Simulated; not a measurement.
**Magnetocrystalline anisotropy of EuZn2P2**

Aim: the direction that the moments of EuZn2P2 prefer, and how far the answer is converged.

Main program and level: unnamed code; PBEsol with U = 6 eV on Eu f; plane-wave spin-polarised DFT, collinear, default PAW files, self-consistent single point.

**1. The starting structure**

Symmetry: P-3m1, No. 164, trigonal system. Conventional cell: a = 4.064 Å, b = 4.064 Å, c = 6.911 Å, α = 90.00°, β = 90.00°, γ = 120.00°. Nearest to Eu lie 6 P at 3.00 Å. Zn has 4 P at 2.44 to 2.51 Å nearest. P has 4 Zn at 2.44 to 2.51 Å and 3 Eu at 3.00 Å nearest. Farther neighbours are not listed.

As a file:

```cif
data_structure
_symmetry_space_group_name_H-M 'P 1'
_symmetry_Int_Tables_number 1
_cell_length_a 4.0642
_cell_length_b 4.0642
_cell_length_c 6.9107
_cell_angle_alpha 90.000
_cell_angle_beta 90.000
_cell_angle_gamma 120.000
_cell_volume 98.86
loop_
_atom_site_label
_atom_site_type_symbol
_atom_site_fract_x
_atom_site_fract_y
_atom_site_fract_z
_atom_site_occupancy
Eu1 Eu 0.00000 0.00000 0.00000 1
Zn2 Zn 0.66667 0.33333 0.36594 1
Zn3 Zn 0.33333 0.66667 0.63406 1
P4 P 0.66667 0.33333 0.72977 1
P5 P 0.33333 0.66667 0.27023 1
```

**2. Self-consistent state**

The anisotropy is taken about the ferromagnetic state from the start «ferro +», the lowest with moments of 1 typed order that finished (1 did not); other orders were not tried. Wavevectors q are in fractions of the reciprocal vectors of the smallest cell of the crystal, not of the conventional one.

File input.yaml:

```yaml
crystal:
  lattice:
    - [4.0641881185, 0.0, 0.0]
    - [-2.0320940593, 3.5196901564, 0.0]
    - [0.0, 0.0, 6.91072704]
  atoms:
    - { symbol: Eu, position: [0.0, 0.0, 0.0], spin: 7.0 }
    - { symbol: Zn, position: [0.66666667, 0.33333333, 0.36594143] }
    - { symbol: Zn, position: [0.33333333, 0.66666667, 0.63405857] }
    - { symbol: P, position: [0.66666667, 0.33333333, 0.72976618] }
    - { symbol: P, position: [0.33333333, 0.66666667, 0.27023382] }
magnetization:
  spin_polarized: true
kpoints:
  mp_grid: { grid: [12, 12, 8] }
hamiltonian:
  xc: pbesol
  hubbard: { sites: [{ species: Eu, l: f, u_eff: 6.0 }] }
scf:
  occupations: { method: fermi_dirac, width: 0.1 }
checkpoint:
  write: ground.run
  compress: false
  write_wavefunctions: false
  write_every: 100000
```

On the command line:

```
dft run input.yaml --threads 4 --pin off --max-ram 8192MiB --backend cpu --events-out ev --progress --plain --runs-dir out
```

Numbers of over 12 decimals in the logs are rounded to 6 here.

Log:

```text
Eu: projections on atomic orbitals take those of the free atom [Kr 4d10] 4f7 5s2 5p6 5d0 6s2, of charge +0.00 (hamiltonian.pseudopotentials.projection_atoms); the dataset's partial waves leave at most 1.0e-3 of an orbital's norm unspanned inside its sphere
Zn: projections on atomic orbitals take those of the free atom [Ar] 3d10 4s2, of charge +0.00 (hamiltonian.pseudopotentials.projection_atoms); the dataset's partial waves leave at most 6.8e-7 of an orbital's norm unspanned inside its sphere
P: projections on atomic orbitals take those of the free atom [Ne] 3s2 3p3, of charge +0.00 (hamiltonian.pseudopotentials.projection_atoms); the dataset's partial waves leave at most 1.0e-7 of an orbital's norm unspanned inside its sphere
Engine: dft, aarch64-unknown-linux-gnu
Pseudopotentials: kind: paw
Pseudopotential: Eu, paw, valence charge 17, recommended cutoff 420 eV (normal), Eu.paw
Pseudopotential: Zn, paw, valence charge 12, recommended cutoff 420 eV (normal), Zn.paw
Pseudopotential: P, paw, valence charge 5, recommended cutoff 420 eV (normal), P.paw
Functional definition: PBEsol
  exchange = pbesol_x
  correlation = pbesol_c
Crystal: 5 atoms, lattice volume = 98.856 Å³
Basis set: ecut = 420 eV, 1955 PW (Γ)
Bands: 39, of which v1, the nominal top of the filled ones, is band 26 counted from 1 (25 counted from 0)
Symmetry: 12 space group operations
Space group: P-3m1 (ITA 164), of the structure as read, at distance tolerance 4.6e-5 Å
Magnetic group: BNS 164.85 (UNI 1315), of the structure as read, at distance tolerance 4.6e-5 Å
k-points: 131 of 1152
Non-local potential: Eu, projectors of the file, l = 0: 3, l = 1: 2, l = 2: 2, l = 3: 3
Non-local potential: Zn, projectors of the file, l = 0: 2, l = 1: 2, l = 2: 3, l = 3: 1
Non-local potential: P, projectors of the file, l = 0: 2, l = 1: 2, l = 2: 2
PAW form: soft (Blöchl's): semilocal exchange-correlation on the pseudo side does not see the compensation charge
PAW frozen core: Eu, regenerated for the run's functional, and the local potential with it (the file was generated under x = pbe(κ = 0.804, μ = 0.219515), c = pbe(β = 0.066725))
PAW frozen core: Zn, regenerated for the run's functional, and the local potential with it (the file was generated under x = pbe(κ = 0.804, μ = 0.219515), c = pbe(β = 0.066725))
PAW frozen core: P, regenerated for the run's functional, and the local potential with it (the file was generated under x = pbe(κ = 0.804, μ = 0.219515), c = pbe(β = 0.066725))
PAW one-centre angular grid: Eu, 590 points (default); XC on 64 Gauss nodes
PAW one-centre angular grid: Zn, 590 points (default); XC on 64 Gauss nodes
PAW one-centre angular grid: P, 110 points (default); XC on 64 Gauss nodes
Initial density: superposition of atomic densities (chi_scale 0.1, normalization cell, long waves kept (reshape's long-wave potential 0.15 eV rms))
Initial wavefunctions: pseudopotential atomic-orbital guess
Functional: x = pbesol(κ = 0.804, μ = 0.123457), c = pbesol(β = 0.046)
SCF iter   1: F=—  HF=-16708.530049 eV  |F-HF|=—  |Δ(HF+E_count)|=         —  Δρ=3.68e-2 (↑3.68e-2 ↓2.60e-2)  dr2=2.60e0  dr2_m=4.55e-1  M=6.995 μB ∫|m|=7.085 μB  β_m=0.30  ethr=3.10e-3  ⟨swp⟩=6.7  Hψ=51003  notcnv=0  defer=89
preconditioner: auto → Kerker (q_TF=auto, 2.443 Å⁻¹)  [metal: Δε(μ)=0.081 eV  Ē_g=11.903 eV  σ=0.100 eV  W_gap=0.19  n_scr=22 (ndim 8)  ℏωp=26.1 eV  f_vac=0.000  D(μ)=0.22/eV (n_scr^D=0)]
spin=Collinear: Kerker preconditioning applied to the charge; magnetization (m = ρ↑ − ρ↓) channel mixes plain (no charge-response kernel on spin).
SCF iter   2: F=—  HF=-16708.757947 eV  |F-HF|=—  |Δ(HF+E_count)|=   2.28e-1  Δρ=2.45e-2 (↑2.45e-2 ↓1.83e-2)  dr2=1.31e0  dr2_m=2.08e-1  M=6.998 μB ∫|m|=7.113 μB  β_m=0.52  ethr=3.10e-3  ⟨swp⟩=2.8  Hψ=17018  notcnv=0  defer=2
[...]
SCF iter   7: F=—  HF=-16709.732931 eV  |F-HF|=—  |Δ(HF+E_count)|=   1.27e-3  Δρ=2.54e-4 (↑2.54e-4 ↓2.08e-4)  dr2=3.04e-4  dr2_m=7.29e-6  M=7.000 μB ∫|m|=7.177 μB  β_m=0.89  ethr=5.17e-6  ⟨swp⟩=2.7  Hψ=18053  notcnv=0
SCF iter   8: F=—  HF=-16709.733041 eV  |F-HF|=—  |Δ(HF+E_count)|=   1.10e-4  Δρ=7.30e-5 (↑7.30e-5 ↓4.78e-5)  dr2=2.45e-5  dr2_m=5.01e-7  M=7.000 μB ∫|m|=7.178 μB  β_m=0.95  ethr=5.96e-7  ⟨swp⟩=2.1  Hψ=13517  notcnv=0
Initial density: handed on by an earlier stage of this run
iter 1 solved again at ethr=5.19e-8 eV; its pass at ethr=1.96e-6 eV (dr2=2.65e-5 eV) is discarded
SCF iter   1: F=—  HF=-16709.733059 eV  |F-HF|=—  |Δ(HF+E_count)|=         —  Δρ=6.17e-5 (↑6.17e-5 ↓4.82e-5)  dr2=1.65e-5  dr2_m=6.55e-7  M=7.000 μB ∫|m|=7.178 μB  ethr=5.19e-8  ⟨swp⟩=2.2  Hψ=89149  notcnv=0
iteration 1: the SCF starts in the orbital order of the open f shells that the search before it chose, by its bands or by converging an SCF in each of two, with that order's moments; no other order was found more than 0.2 meV higher (one found slightly lower counts as degenerate)
preconditioner: auto → Kerker (q_TF=auto, 2.443 Å⁻¹)  [metal: Δε(μ)=0.145 eV  Ē_g=12.449 eV  σ=0.100 eV  W_gap=0.31  n_scr=22 (ndim 8)  ℏωp=26.1 eV  f_vac=0.009  D(μ)=0.10/eV (n_scr^D=0)]
spin=Collinear: Kerker preconditioning applied to the charge; magnetization (m = ρ↑ − ρ↓) channel mixes plain (no charge-response kernel on spin).
SCF iter   2: F=—  HF=-16709.733076 eV  |F-HF|=—  |Δ(HF+E_count)|=   1.68e-5  Δρ=2.65e-5 (↑2.65e-5 ↓2.45e-5)  dr2=1.95e-5  dr2_m=1.28e-8  M=7.000 μB ∫|m|=7.178 μB  β_m=0.30  ethr=3.24e-8  ⟨swp⟩=2.0  Hψ=15952  notcnv=0
SCF iter   3: F=—  HF=-16709.733075 eV  |F-HF|=—  |Δ(HF+E_count)|=   1.38e-6  Δρ=2.07e-5 (↑2.07e-5 ↓1.94e-5)  dr2=1.35e-5  dr2_m=1.42e-8  M=7.000 μB ∫|m|=7.178 μB  β_m=0.64  ethr=3.24e-8  ⟨swp⟩=1.0  Hψ=10219  notcnv=0
SCF iter   4: F=—  HF=-16709.733072 eV  |F-HF|=—  |Δ(HF+E_count)|=   2.24e-6  Δρ=2.17e-5 (↑2.17e-5 ↓7.03e-6)  dr2=1.39e-6  dr2_m=1.10e-7  M=7.000 μB ∫|m|=7.178 μB  β_m=0.53  ethr=2.64e-8  ⟨swp⟩=1.5  Hψ=10458  notcnv=0
SCF iter   5: F=—  HF=-16709.733072 eV  |F-HF|=—  |Δ(HF+E_count)|=   4.37e-7  Δρ=5.07e-6 (↑4.88e-6 ↓5.07e-6)  dr2=1.93e-7  dr2_m=3.75e-9  M=7.000 μB ∫|m|=7.178 μB  β_m=0.77  ethr=2.72e-9  ⟨swp⟩=1.9  Hψ=12440  notcnv=0
SCF iter   6: F=-16709.733072 eV  HF=-16709.733072 eV  |F-HF|=9.91e-9  |Δ(HF+E_count)|=   2.82e-8  Δρ=1.84e-6 (↑1.81e-6 ↓1.84e-6)  dr2=2.23e-8  dr2_m=1.59e-11  M=7.000 μB ∫|m|=7.178 μB  ethr=1.96e-10  ⟨swp⟩=5.9  Hψ=34279  notcnv=0
SCF 1 converged in 6 iterations: F = -16709.733072 eV  dr2 = 2.23e-8
[...]
SCF converged after 14 iterations (8 of them in the search for the orbital order of the open f shells)
Magnetization: 6.9999 μB (28.9999 up, 22.0001 down)
Absolute magnetization: 7.1795 μB (∫|ρ↑−ρ↓|, with the PAW one-centre terms)
Spin contamination: 0.0175 ħ² per cell (⟨S²⟩ above its minimum at these occupations)
Per-site moments (μB) at R_I (Å): [(6.852824, 1.237051), (-0.00434131, 1.005632), (-0.00434131, 1.005632), (-0.028745, 1.005632), (-0.028745, 1.005632)]
Free energy (F): -16709.733072 eV
Harris-Foulkes:  -16709.733072 eV  (|F-HF|=9.91e-9)
Internal energy: -16709.728984 eV  (E = F + TS)
E sigma→0 (E₀):  -16709.731028 eV
Entropy (-TS):   -0.004088 eV (-0.818 meV/atom)
Fermi energy:    9.964441 eV
--- Per-component energies (eV) ---
  E_band       = 79.184069
  E_kinetic    = 756.252825
  E_local      = -5636.916532  (includes V_loc(G=0)·N_el)
  E_nonlocal   = 1775.308734
  E_hartree    = 2333.043742
  E_xc         = -571.253893
  E_vxc        = -431.367139  (∫ρ·V_xc dr)
  E_hubbard    = 0.175228  (on-site DFT+U / exact-exchange correction)
  E_vhub       = -20.568742  (the Hubbard potential's part of the band-sum identity)
  E_paw        = -10976.728721  (= ΣΔE_a)
  E_vpaw       = -1029.614554  (= ΣTr[D̂ρ^β])
  E_aug_tail   = -0.000732  (compensation charges beyond the density's cutoff)
  E_ewald      = -4391.883370
  E_core_change = 2.273733  (= ΣΔE_core)
  E_smearing   = -0.004088  (= −TS)
  E_closure    = 0.000000  (closes the sum)
  Σ components = -16709.733072   (vs F -16709.733072, Δ=0.00e0)
--- Band table (eV; the first three rows and the last of 262) ---
  k-point 0 ↑: bands = [... 22 lower, 8.0354, 8.1398, 8.1439, 8.1439, 9.8980, 9.9659, 9.9659, 10.7289, ... 9 higher]
  k-point 1 ↑: bands = [... 22 lower, 8.0356, 8.1398, 8.2089, 8.2089, 9.4912, 9.8569, 9.8569, 10.5521, ... 9 higher]
  k-point 2 ↑: bands = [... 22 lower, 8.0372, 8.1398, 8.3647, 8.3647, 8.8322, 9.6008, 9.6008, 10.4422, ... 9 higher]
  k-point 130 ↓: bands = [... 22 lower, 12.0422, 12.0422, 14.3852, 14.4622, 14.5108, 14.5108, 16.3511, 16.3511, ... 9 higher]
Occupation matrices written to <dir>
```

The job ended after 49 s (4 threads of Arm Neoverse V1, shared host; peak memory 1.1 GiB; 2.9 min of CPU time).

Site moment by atom:

```tsv
atom	site moment (μB)
Eu1	6.85
Zn2	0.00
Zn3	0.00
P4	-0.03
P5	-0.03
```

**3. Anisotropy on a 10×10×6 mesh**

Without spin–orbit coupling the computed energy does not depend on the moments' direction. This run adds it in second variation and turns the moments along several directions.

input.yaml, as its differences from that of step 2:

```diff
@@ -6,3 +6,3 @@
   atoms:
-    - { symbol: Eu, position: [0.0, 0.0, 0.0], spin: 7.0 }
+    - { symbol: Eu, position: [0.0, 0.0, 0.0], spin: 6.9 }
     - { symbol: Zn, position: [0.66666667, 0.33333333, 0.36594143] }
@@ -20,6 +20,9 @@
   occupations: { method: fermi_dirac, width: 0.1 }
+  lower_state_search: "off"
+output:
+  eigenstates:
+    nscf_kmesh: { grid: [10, 10, 6] }
+    top_band: c78
+    magnetocrystalline_anisotropy: {}
 checkpoint:
-  write: ground.run
-  compress: false
-  write_wavefunctions: false
-  write_every: 100000
+  read: ground.run
```

Log:

```text
Warning: checkpoint.read: spin seed differs: saved …, current …; the loaded state replaces the seed-built initial guess (but the starting_ns of a DFT+U solve that opens without the state's occupation matrices), so the run may converge into the producing seed's basin, or, where the symmetry group that follows from this deck's starting moments and starting_ns does not hold the saved magnetisation, lose that magnetisation at its first build. Where atoms have moved since the state was saved, this difference can also decide whether moments are moved with them. A self-consistent run of this deck without the state starts from its starting moments and, under a DFT+U term, its starting_ns
[...]
Crystal: 5 atoms, lattice volume = 98.856 Å³
Basis set: ecut = 420 eV, 1955 PW (Γ)
Bands: 35, of which v1, the nominal top of the filled ones, is band 26 counted from 1 (25 counted from 0)
[... 1 set-up line left out ...]
[...]
k-points: 131 of 1152
[...]
Starting moments: Σ|m| = 6.9 μB on 1 of 5 sites; this step starts from the density that it was given
[...]
SCF iter   1: F=—  HF=-16709.733072 eV  |F-HF|=—  |Δ(HF+E_count)|=         —  Δρ=1.87e-6 (↑1.87e-6 ↓1.74e-6)  dr2=2.37e-8  dr2_m=6.40e-11  M=7.000 μB ∫|m|=7.178 μB  β_m=0.30  ethr=5.66e-7  ⟨swp⟩=3.6  Hψ=71354  notcnv=0
eigensolver tolerance schedule: the retry pair's looser diagonalisation over-reported the residual by 12182.88 of it (diagonalisation noise at an unbounded share of the residual, at the tolerance the schedule requests for it); recorded, not acted on — ethr = c·dr2/N_el stays at c = 1.0e-1
[...]
SCF iter   2: F=—  HF=-16709.733072 eV  |F-HF|=—  |Δ(HF+E_count)|=   7.89e-8  Δρ=1.23e-6 (↑1.05e-6 ↓1.23e-6)  dr2=1.47e-8  dr2_m=4.57e-11  M=7.000 μB ∫|m|=7.178 μB  β_m=0.46  ethr=4.65e-11  ⟨swp⟩=10.2  Hψ=44144  notcnv=0
SCF iter   3: F=-16709.733072 eV  HF=-16709.733072 eV  |F-HF|=2.28e-9  |Δ(HF+E_count)|=  6.08e-10  Δρ=7.55e-7 (↑7.06e-7 ↓7.55e-7)  dr2=8.12e-9  dr2_m=1.11e-11  M=7.000 μB ∫|m|=7.178 μB  ethr=2.88e-11  ⟨swp⟩=1.0  Hψ=19458  notcnv=0
SCF 1 converged in 3 iterations: F = -16709.733072 eV  dr2 = 8.12e-9
[...]
NSCF: frozen V_eff on 72 k-points
Magnetocrystalline anisotropy: 0 of 72 k-points coupled
Magnetocrystalline anisotropy: 64 of 72 k-points coupled
Magnetocrystalline anisotropy: 72 of 72 k-points coupled
WARN: output.eigenstates.magnetocrystalline_anisotropy: its error can be most of it. The directions' energies differ by 7.34e-5 eV, and taking the induced magnetisation to first order in the spin–orbit coupling leaves an estimated error of 1.03e-4 eV. Compare self-consistent runs with magnetization.spin_orbit
SCF converged after 3 iterations
Magnetization: 6.9999 μB (28.9999 up, 22.0001 down)
Absolute magnetization: 7.1795 μB (∫|ρ↑−ρ↓|, with the PAW one-centre terms)
[...]
Per-site moments (μB) at R_I (Å): [(6.852820, 1.237051), (-0.00434116, 1.005632), (-0.00434116, 1.005632), (-0.028744, 1.005632), (-0.028744, 1.005632)]
Free energy (F): -16709.733072 eV
[...]
Internal energy: -16709.728984 eV  (E = F + TS)
E sigma→0 (E₀):  -16709.731028 eV
Entropy (-TS):   -0.004088 eV (-0.818 meV/atom)
Fermi energy:    9.964439 eV
[...]
--- Band table (eV; the first three rows and the last of 262) ---
  k-point 0 ↑: bands = [... 22 lower, 8.0354, 8.1398, 8.1439, 8.1439, 9.8980, 9.9659, 9.9659, 10.7289, ... 5 higher]
  k-point 1 ↑: bands = [... 22 lower, 8.0356, 8.1399, 8.2089, 8.2089, 9.4912, 9.8569, 9.8569, 10.5520, ... 5 higher]
  k-point 2 ↑: bands = [... 22 lower, 8.0372, 8.1399, 8.3647, 8.3647, 8.8322, 9.6008, 9.6008, 10.4422, ... 5 higher]
  k-point 130 ↓: bands = [... 22 lower, 12.0422, 12.0422, 14.3852, 14.4622, 14.5108, 14.5108, 16.3511, 16.3511, ... 5 higher]
Occupation matrices written to <dir>
```

The job ended after 91 s (4 threads; peak memory 1.3 GiB).

This step gave:

- free energy: -16709.7331 eV
- gap by band count: 0.1386 eV
- magnetization: 7.000 μB
- symmetry operations: 12
- final state: ferromagnetic
- electrons in the Hubbard shells: 6.973 electrons
- kernel scale: 1.009
- Goldstone residual: 0.01000
- uniaxial constants K1, K2: -0.06968, -0.003755 meV
- K1, K2 by tetrahedra: -0.06399, -0.005453 meV

Force theorem, second variation; meV a cell from the first direction. Anisotropy, by row:

```tsv
x	y	z	energy (meV)	energy tetrahedra (meV)	beyond first order (meV)	spread (meV)	spread tetrahedra (meV)	on atom Eu1 (meV)	on atom Zn2 (meV)	on atom Zn3 (meV)	on atom P4 (meV)	on atom P5 (meV)
0	0	1	0	0	0.1033	0	0	0	0	0	0	0
1	0	0	-0.07344	-0.06945	0.1026	0.05218	0.06212	-0.05284	-0.005408	-0.005408	-0.003049	-0.003049
0.866	0.5	0	-0.07343	-0.06944	0.1026	0.05243	0.06217	-0.05282	-0.005408	-0.005408	-0.00305	-0.00305
0.7071	0	0.7071	-0.03578	-0.03336	0.1026	0.04245	0.0481	-0.02532	-0.002637	-0.002637	-0.001436	-0.001436
0.6124	0.3535	0.7071	-0.03608	-0.03382	0.1027	0.0383	0.04391	-0.02557	-0.002663	-0.002663	-0.001502	-0.001502
```

Energies count from the first direction. The columns «spread» are the scatter between sub-meshes. A cell here is the cell of the run, with 5 atoms. «Beyond first order» is the run's estimate of what its approximation leaves out. The last columns give the parts found on single atoms, which need not add up to the whole.

The directions spread over 0.0734 meV a cell, the easiest of those tried, (1.00, 0.00, 0.00), lying 90° from the conventional c axis. The largest of the run's measures of uncertainty (scatter between sub-meshes where computed, gap between the sums, terms beyond first order) is 0.103 meV.

**4. Anisotropy on a 18×18×10 mesh**

Differences of this size are sensitive to the sampling, so the pass is repeated on another mesh.

input.yaml, as its differences from that of step 3:

```diff
@@ -23,3 +23,3 @@
   eigenstates:
-    nscf_kmesh: { grid: [10, 10, 6] }
+    nscf_kmesh: { grid: [18, 18, 10] }
     top_band: c78
```

Log:

```text
[...]
Crystal: 5 atoms, lattice volume = 98.856 Å³
Basis set: ecut = 420 eV, 1955 PW (Γ)
Bands: 35, of which v1, the nominal top of the filled ones, is band 26 counted from 1 (25 counted from 0)
[... 1 set-up line left out ...]
[...]
k-points: 131 of 1152
[...]
SCF iter   3: F=-16709.733072 eV  HF=-16709.733072 eV  |F-HF|=2.28e-9  |Δ(HF+E_count)|=  6.08e-10  Δρ=7.55e-7 (↑7.06e-7 ↓7.55e-7)  dr2=8.12e-9  dr2_m=1.11e-11  M=7.000 μB ∫|m|=7.178 μB  ethr=2.88e-11  ⟨swp⟩=1.0  Hψ=19458  notcnv=0
SCF 1 converged in 3 iterations: F = -16709.733072 eV  dr2 = 8.12e-9
[...]
Magnetocrystalline anisotropy: 0 of 330 k-points coupled
Magnetocrystalline anisotropy: 64 of 330 k-points coupled
[...]
Magnetocrystalline anisotropy: 330 of 330 k-points coupled
[...]
SCF converged after 3 iterations
Magnetization: 6.9999 μB (28.9999 up, 22.0001 down)
Absolute magnetization: 7.1795 μB (∫|ρ↑−ρ↓|, with the PAW one-centre terms)
[...]
Per-site moments (μB) at R_I (Å): [(6.852820, 1.237051), (-0.00434116, 1.005632), (-0.00434116, 1.005632), (-0.028744, 1.005632), (-0.028744, 1.005632)]
Free energy (F): -16709.733072 eV
[...]
Internal energy: -16709.728984 eV  (E = F + TS)
E sigma→0 (E₀):  -16709.731028 eV
Entropy (-TS):   -0.004088 eV (-0.818 meV/atom)
Fermi energy:    9.964439 eV
[...]
--- Band table (eV; the first three rows and the last of 262) ---
  k-point 0 ↑: bands = [... 22 lower, 8.0354, 8.1398, 8.1439, 8.1439, 9.8980, 9.9659, 9.9659, 10.7289, ... 5 higher]
  k-point 1 ↑: bands = [... 22 lower, 8.0356, 8.1399, 8.2089, 8.2089, 9.4912, 9.8569, 9.8569, 10.5520, ... 5 higher]
  k-point 2 ↑: bands = [... 22 lower, 8.0372, 8.1399, 8.3647, 8.3647, 8.8322, 9.6008, 9.6008, 10.4422, ... 5 higher]
  k-point 130 ↓: bands = [... 22 lower, 12.0422, 12.0422, 14.3852, 14.4622, 14.5108, 14.5108, 16.3511, 16.3511, ... 5 higher]
Occupation matrices written to <dir>
```

The job ended after 3.8 min (4 threads; peak memory 3.6 GiB).

This step gave:

* free energy: -16709.7331 eV
* gap by band count: 0.1386 eV
* magnetization: 7.000 μB
* symmetry operations: 12
* final state: ferromagnetic
* electrons in the Hubbard shells: 6.973 electrons
* kernel scale: 1.009
* Goldstone residual: 0.01011
* uniaxial constants K1, K2: -0.06947, -0.003902 meV
* K1, K2 by tetrahedra: -0.06635, -0.005352 meV

Force theorem, second variation; meV a cell from the first direction. Anisotropy, by row:

```tsv
x	y	z	energy (meV)	energy tetrahedra (meV)	beyond first order (meV)	spread (meV)	spread tetrahedra (meV)	on atom Eu1 (meV)	on atom Zn2 (meV)	on atom Zn3 (meV)	on atom P4 (meV)	on atom P5 (meV)
0	0	1	0	0	0.1033	0	0	0	0	0	0	0
1	0	0	-0.07337	-0.07171	0.1026	0.008811	0.01075	-0.05318	-0.00549	-0.00549	-0.00275	-0.00275
0.866	0.5	0	-0.07336	-0.07169	0.1026	0.008944	0.01077	-0.05316	-0.00549	-0.00549	-0.002751	-0.002751
0.7071	0	0.7071	-0.03571	-0.03451	0.1026	0.006278	0.007806	-0.02542	-0.002678	-0.002678	-0.001292	-0.001292
0.6124	0.3535	0.7071	-0.03599	-0.03497	0.1026	0.003854	0.006063	-0.02566	-0.002704	-0.002704	-0.001355	-0.001355
```

The directions spread over 0.0734 meV a cell, the easiest of those tried, (1.00, 0.00, 0.00), lying 90° from the conventional c axis. The largest of the run's measures of uncertainty (scatter between sub-meshes where computed, gap between the sums, terms beyond first order) is 0.103 meV.

**5. The meshes together**

```tsv
mesh	range of energies (meV a cell)	easiest, from c (°)	time
10×10×6	0.0734	90	91 s
18×18×10	0.0734	90	3.8 min
```

**6. What came out**

- spread of the directions' energies: 0.0734 meV a cell
- largest measure of uncertainty: 0.103 meV

The easy direction is not determined: the directions spread over 0.0734 meV a cell, while its error estimate, its scatter between sub-meshes or the gap between its two sums reaches 0.103 meV. Between the last two meshes the direction of the smeared sum stays and the size goes from 0.0734 to 0.0734 meV.

Caveats: The dipole–dipole energy is not included. The cell is a computed entry of a database, at its computed volume; whether it is the phase that this substance takes at low temperature was not checked, so the results belong to this structure alone. The 4f shell is half filled, so it carries no orbital moment to first order.

[Logs and program files are shortened in this print: banners, set-up blocks, solver, clock and traceback lines can be left out without a mark of their own.]

[Logs are printed without paths, hosts, clocks, repeated set-up lines and the standing remarks that a program may print on its own settings, such as how far it seeks lower states.]

[Hosts, paths, dates, database ids (printed as entryN), source tags and the programs' standing remarks are cut or masked in the printed files.]

[Where a cell is said to come from a database of computed structures, the database is the Materials Project.]
